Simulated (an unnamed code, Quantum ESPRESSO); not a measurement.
# Simulated XPS, UPS and emission spectra of MoSi2, part 7 of 7

What would valence photoemission of MoSi2 look like, and what sets its shape?

The unnamed code and Quantum ESPRESSO 7.5; DFT, PBE, plane-wave PAW, default files, scalar-relativistic (the session's first sound run).

So far, pressure (GPa): step 2 (the base run, PBE) 2.24; step 3 (with spin–orbit coupling, PBE spin-orbit) 2.24; step 4 (with PBEsol) -2.74; step 5 (the same cell in Quantum ESPRESSO) 1.95.

The database entry behind the starting cell is an old determination (1927), so it need not match the best structure at ambient conditions.

**8. Quantum ESPRESSO: bands (continued)**

Level of this step: DFT, PBE, plane waves, ultrasoft GBRV pseudopotentials, scalar-relativistic (Quantum ESPRESSO).

Electronic bands along the path, in eV, zero at the Fermi level; # counts the bands kept:

```
     point     #4     #5     #6     #7     #8    #9   #10   #11
         Γ  -3.01  -2.65  -2.65   0.42   3.08  3.12  3.64  3.64
   halfway  -5.22  -2.68  -2.39  -1.71   2.83  3.33  3.60  3.73
         X  -5.27  -4.49  -3.05  -1.13   2.33  2.72  3.01  3.25
   halfway  -5.90  -3.56  -2.73  -1.41   1.21  2.33  3.48  3.96
         P  -6.25  -2.78  -2.05  -2.05   0.23  2.33  4.00  4.00
   halfway  -3.74  -3.16  -1.88  -1.81   0.39  2.18  3.32  4.00
         N  -4.47  -2.60  -2.50  -0.51   2.27  3.03  4.04  4.26
   halfway  -3.35  -2.20  -2.03  -1.22   1.57  2.21  4.10  4.34
         Γ  -3.01  -2.65  -2.65   0.42   3.08  3.12  3.64  3.64
   halfway  -2.21  -2.10  -2.10   0.49   1.71  1.71  1.96  4.24
         M  -2.27  -0.58  -0.58  -0.52  -0.52  0.56  4.62  5.16
   halfway  -2.58  -1.55  -1.40  -0.41   0.05  1.63  4.53  5.63
         S  -2.77  -2.40  -2.32  -0.41   1.51  3.08  3.56  4.51
jump to S0  -2.77  -2.40  -2.32  -0.41   1.51  3.08  3.56  4.51
   halfway  -3.42  -2.34  -1.84  -1.66   1.70  2.20  3.90  4.65
         Γ  -3.01  -2.65  -2.65   0.42   3.08  3.12  3.64  3.64
 jump to X  -5.27  -4.49  -3.05  -1.13   2.33  2.72  3.01  3.25
   halfway  -4.78  -4.48  -3.02  -1.31   2.16  2.48  2.69  3.89
         R  -4.49  -3.88  -2.93  -1.71   1.79  1.95  2.58  4.71
 jump to G  -4.49  -3.88  -2.93  -1.71   1.79  1.95  2.58  4.71
   halfway  -4.46  -1.73  -1.68  -0.76   0.03  1.50  3.61  5.87
         M  -2.27  -0.58  -0.58  -0.52  -0.52  0.56  4.62  5.16
```

Of the bands kept, 2 cross the Fermi level on this path.

**9. The programs side by side**

Each program ran the same cell and functional with its own potentials and basis. Levels are from each run's zero of energy.

| quantity | unnamed code | QE |
| --- | --- | --- |

**10. Other settings**

This step: DFT, PBE, plane-wave PAW, default files, scalar-relativistic; changed: kpoints.mp_grid.grid = [5, 5, 5] (unnamed code).

Other settings are tried.

The input, input.yaml:

```yaml
crystal:
  lattice:
    - [-1.6, 1.6, 3.9305]
    - [1.6, -1.6, 3.9305]
    - [1.6, 1.6, -3.9305]
  atoms:
    - { symbol: Mo, position: [0.0, 0.0, 0.0] }
    - { symbol: Si, position: [0.667, 0.667, 0.0] }
    - { symbol: Si, position: [0.333, 0.333, 0.0] }
kpoints:
  mp_grid: { grid: [5, 5, 5] }
scf:
  occupations: { method: fermi_dirac, width: 0.05 }
  n_extra_bands: 10
hamiltonian:
  xc: pbe
  pseudopotentials: { kind: paw }
output:
  forces: true
  stress: true
  dos:
    projected: true
    de: 0.05
    e_range: [-36, 12]
    nscf_kmesh: { grid: [28, 28, 28] }
```

On the command line:

```bash
$ dft run input.yaml --threads 2 --pin off --max-ram 6144MiB --backend cpu --events-out ev --progress --plain --runs-dir out
```

Numbers of over 12 decimals in the logs are rounded to 6 here.

Output:

```text
[...]
Crystal: 3 atoms, lattice volume = 40.248 Å³
Basis set: ecut = 420 eV, 769 PW (Γ), FFT grids on a1+a3, a2+a3, a3, exchange–correlation on 48×48×64 points (8 copies of the dense FFT grid, shifted against one another)
Bands: 21, of which v1, the nominal top of the filled ones, is band 11 counted from 1 (10 counted from 0)
Symmetry: 16 space group operations
[...]
k-points: 18 of 125
[...]
SCF iter   1: F=—  HF=-6229.110565 eV  |F-HF|=—  |Δ(HF+E_count)|=         —  Δρ=5.40e-3  dr2=9.09e-3  ethr=1.77e-3  ⟨swp⟩=5.2  Hψ=1973  notcnv=0  defer=3
[...]
SCF iter   6: F=-6229.108232 eV  HF=-6229.108232 eV  |F-HF|=9.19e-11  |Δ(HF+E_count)|=   6.67e-9  Δρ=1.12e-6  dr2=1.06e-10  ethr=2.32e-11  ⟨swp⟩=5.5  Hψ=1596  notcnv=0
SCF 1 converged in 6 iterations: F = -6229.108232 eV  dr2 = 1.06e-10
[...]
SCF converged after 6 iterations
Free energy (F): -6229.108232 eV
[...]
Internal energy: -6229.105055 eV  (E = F + TS)
E sigma→0 (E₀):  -6229.106644 eV
Entropy (-TS):   -0.003177 eV (-1.059 meV/atom)
Fermi energy:    16.183465 eV
[...]
--- Forces (eV/Å), atoms counted from 1 ---
  atom   1  Mo     0.00000000    -0.00000000     0.00000000
  atom   2  Si    -0.00000000    -0.00000000    -0.23965037
  atom   3  Si     0.00000000    -0.00000000     0.23965037
  max |Σ_I F_I| component: 9.02e-17 eV/Å
--- Stress (GPa, compression-positive) ---
        2.350758       0.000000      -0.000000
        0.000000       2.350758      -0.000000
       -0.000000      -0.000000       1.991320
  P = ⅓ Tr σ = 2.2309 GPa (22.309 kbar)
--- Band table (eV; the first three rows and the last of 18) ---
  k-point 0: bands = [... 7 lower, 12.9673, 13.3294, 13.3294, 16.3945, 19.0651, 19.0960, 19.6183, 19.6183, ... 6 higher]
  k-point 1: bands = [... 7 lower, 11.3119, 13.3543, 13.7042, 14.5203, 18.3851, 19.3938, 19.6491, 19.8304, ... 6 higher]
  k-point 2: bands = [... 7 lower, 10.6350, 12.7060, 13.2280, 14.5009, 18.3564, 18.7191, 19.1960, 19.3043, ... 6 higher]
  k-point 17: bands = [... 7 lower, 13.3911, 14.4729, 14.6310, 15.5592, 15.9831, 17.5375, 20.6140, 21.5438, ... 6 higher]
```

The job ended after 20 s (2 threads of Arm Neoverse V1, shared host; peak memory 0.82 GiB).

Residual by cycle:

cycle, log10 residual and a bar from the least value:
```
        1       -2.0 ##############################
        2       -3.1 ##########################
        3       -4.1 ######################
        4       -5.9 ###############
        5       -8.3 ######
        6      -10.0
```

The run finished with changed settings (kpoints.mp_grid.grid = [5, 5, 5]); it serves as a test.

The two runs compared:

| quantity | this run | sound run | difference |
| --- | --- | --- | --- |
| free energy (eV) | -6229.1 | -6229.1 | 0.00964 |
| energy at zero smearing (eV) | -6229.1 | -6229.1 | 0.0101 |
| smearing term TS (eV) | 0.0031772 | 0.0023147 | 8.6e-4 |
| Fermi energy (eV) | 16.183 | 15.976 | 0.208 |
| gap by band count (eV) | -0.45678 | -1.0392 | 0.582 |
| pressure (GPa) | 2.2309 | 2.2361 | -0.00515 |
| DOS at the Fermi level (states/eV/cell) | 0.258 | 0.2584 | -4.0e-4 |

The two runs differ clearly in the gap by band count: -0.457 eV against -1.04 eV.

**11. What came out**

| Quantity | Value |
| --- | --- |
| least gap on the mesh and the path | under 0.05 eV or none |
| strongest listed peak within 13 eV of the zero, at 1486.7 eV | 2.2 eV binding, mostly Mo 4d |
| strongest listed peak within 13 eV of the zero, at 21.2 eV | 2.2 eV binding, mostly Mo 4d |
| Mo 4d centre of the filled part | -3.30 eV (5.7 states an atom) |
| PBE (33 s on 2 threads) | no clear gap, highest Al Kα peak within 13 eV at 2.2 eV (Mo 4d) |
| spin–orbit (5.5 min on 2 threads) | no clear gap, highest Al Kα peak within 13 eV at 2.3 eV (Mo 4d) |
| PBEsol (28 s on 2 threads) | no clear gap, highest Al Kα peak within 13 eV at 2.3 eV (Mo 4d) |
| qe | no clear gap, highest Al Kα peak within 13 eV at 2.3 eV (Mo 4d) |

MoSi2 is without a gap at the base level, and its valence spectrum changes with photon energy as the shells' cross sections do. At 21.2 eV the valence spectrum has its highest listed peaks within 10.8 eV at 0.6 eV (Mo 4d), 2.2 eV (Mo 4d) and 3.6 eV (Mo 4d). At 1486.7 eV the valence spectrum has its highest listed peaks within 13 eV at 0.6 eV (Mo 4d), 2.2 eV (Mo 4d) and 3.6 eV (Mo 4d), and the deeper Mo 4p line at 34.9 eV is higher still (without the spin–orbit splitting that a measurement shows). The shell named is the one with most of the intensity, cross sections included, not always the one with most states there. At 21.2 eV the area is led by Mo 4d (97 %), at 5414.7 eV by Mo 4p (86 %), a shell that the model's window at 21.2 eV leaves out. Kohn–Sham levels aren't quasiparticle energies, so peak positions are approximate. Each run has its own recipe for the spectra (widths, photon energies, in some runs the light), so peak heights and places can differ between runs for that reason too.

[Logs are printed without paths, hosts, clocks, repeated set-up lines and the standing remarks that a program may print on its own settings, such as how far it seeks lower states.]

[Hosts, paths, dates, database ids (printed as entryN), source tags and the programs' standing remarks are cut or masked in the printed files.]

[Maps of the electrostatic potential energy from the unnamed code leave out the sawtooth potential of an applied field or a dipole correction, so their vacuum need not be flat; work functions include it.]

[Peak lists hold at most the 14 tallest peaks of each spectrum; further lines can be left out.]
